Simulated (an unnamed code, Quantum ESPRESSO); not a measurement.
# CaZn (Pm-3m): what goes wrong in a phonon run

What do faulty inputs do to a phonon run on CaZn (Pm-3m)?

Main program and level: Quantum ESPRESSO 7.5; DFT PBEsol, scalar-relativistic, plane waves, GBRV ultrasoft pseudopotentials.

Report form: the programs' logs are mostly left out.

## 1. The starting structure

Symmetry: Pm-3m, No. 221, cubic system. Conventional cell: a = 3.596 Å, b = 3.596 Å, c = 3.596 Å, α = 90.00°, β = 90.00°, γ = 90.00°. Ca has 8 Zn at 3.11 Å nearest. Zn has 8 Ca at 3.11 Å nearest. Farther neighbours are not listed.

## 2. Self-consistent run for the response

Perturbation theory inherits every error of the wavefunctions, so the threshold is set near the limit of the arithmetic. Occupations are smeared.

The input, scf.in:

```
&CONTROL
  calculation = 'scf'
  prefix      = 'x'
  outdir      = './tmp'
  pseudo_dir  = './pseudo'
  tprnfor     = .true.
  tstress     = .true.
/
&SYSTEM
  ibrav       = 0
  nat         = 2
  ntyp        = 2
  ecutwfc     = 45.0
  ecutrho     = 270.0
  occupations = 'smearing'
  smearing    = 'mv'
  degauss     = 0.02
/
&ELECTRONS
  conv_thr         = 1.0d-12
  mixing_beta      = 0.7
  electron_maxstep = 100
/
ATOMIC_SPECIES
 Ca     40.0780  Ca.upf
 Zn     65.3800  Zn.upf
CELL_PARAMETERS angstrom
     3.596141912    0.000000000    0.000000000
     0.000000000    3.596141912    0.000000000
     0.000000000    0.000000000    3.596141912
ATOMIC_POSITIONS crystal
 Ca     0.000000000   0.000000000   0.000000000
 Zn     0.500000000   0.500000000   0.500000000
K_POINTS automatic
 8 8 8 0 0 0
```

Started as:

```sh
$ OMP_NUM_THREADS=1 mpirun -n 4 pw.x -nk 4 -in scf.in > scf.out
```

Run time: 7.1 s. Hardware: 4 MPI ranks of Arm Neoverse V1, shared host.

Numbers from this step:

```
volume per atom   : 23.25 Å³
pressure          : 0.04500 GPa
gap on the k-mesh : 0 eV
```

The cell stands at 0.045 GPa, close enough for phonons.

## 3. Zone-centre response

At q = 0 one unit cell holds all displacements; symmetry groups them into irreducible representations that are solved one by one. With smeared occupations no response to a homogeneous field can be asked.

The input, ph.in:

```
phonons
&INPUTPH
  prefix       = 'x'
  outdir       = './tmp'
  fildyn       = 'g.dyn'
  tr2_ph       = 1.0d-18
  alpha_mix(1) = 0.4
  nmix_ph      = 8
/
0.000000000 0.000000000 0.000000000
```

Started as:

```sh
$ OMP_NUM_THREADS=1 mpirun -n 4 ph.x -nk 4 -in ph.in > ph.out
```

Elapsed: 97 s, on 4 MPI ranks.

Numbers from this step:

* largest acoustic frequency at the zone centre before the sum rule: -19.41 cm⁻¹
* highest optical zone-centre mode (no LO-TO term): 170 cm⁻¹
* lowest optical zone-centre mode: 170 cm⁻¹

Optical modes; normalised displacements of the dynamical-matrix file. The modes at Γ (shares of kinetic energy by element, %):

| mode | frequency (cm⁻¹) | symmetry | Ca % | Zn % |
| --- | --- | --- | --- | --- |
| 1 | 170.0 | T1u | 63 | 37 |
| 2 | 170.0 | T1u | 63 | 37 |
| 3 | 170.0 | T1u | 63 | 37 |

Displacements in mode 1 (170.0 cm⁻¹), the largest set to 1:
```
Ca1  1.00  0.00  0.00
Zn2 -0.60  0.00  0.00
```

The acoustic modes at Γ come out as far as 19.4 cm⁻¹ from zero, where they should vanish, a sizeable error of basis and grid or of the response kernel of this functional.

## 4. Ground state: a misspelt card

A fault is put into the input on purpose.

Edit scf.in of step 2 so:

```diff
@@ -19,5 +19,5 @@
 &ELECTRONS
-  conv_thr         = 1.0d-12
+  conv_thr         = 1.0d-10
   mixing_beta      = 0.7
-  electron_maxstep = 100
+  electron_maxstep = 60
 /
@@ -30,3 +30,3 @@
      0.000000000    0.000000000    3.596141912
-ATOMIC_POSITIONS crystal
+ATOMIC_POSITION crystal
  Ca     0.000000000   0.000000000   0.000000000
```

Started as:

```sh
$ OMP_NUM_THREADS=1 mpirun -n 4 pw.x -nk 4 -in scf.in > scf.out
```

The job ended after 0.63 s (4 MPI ranks).

The program refused the input: “Error in routine pos_iosys (1): atomic position info missing”.

The fault: a misspelt card.

Card names are matched letter by letter.

## 5. What came out

```
A misspelt card (pw.x) : refused: Error in routine pos_iosys (1): atomic position info missing
```

What this shows: An error message ends the chain for a misspelt card.

[Host names and launcher messages were left out of these logs when they were recorded.]

[Logs are printed without paths, hosts, clocks, repeated set-up lines and the standing remarks that a program may print on its own settings, such as how far it seeks lower states.]

[Hosts, paths, dates, database ids (printed as entryN), source tags and the programs' standing remarks are cut or masked in the printed files.]
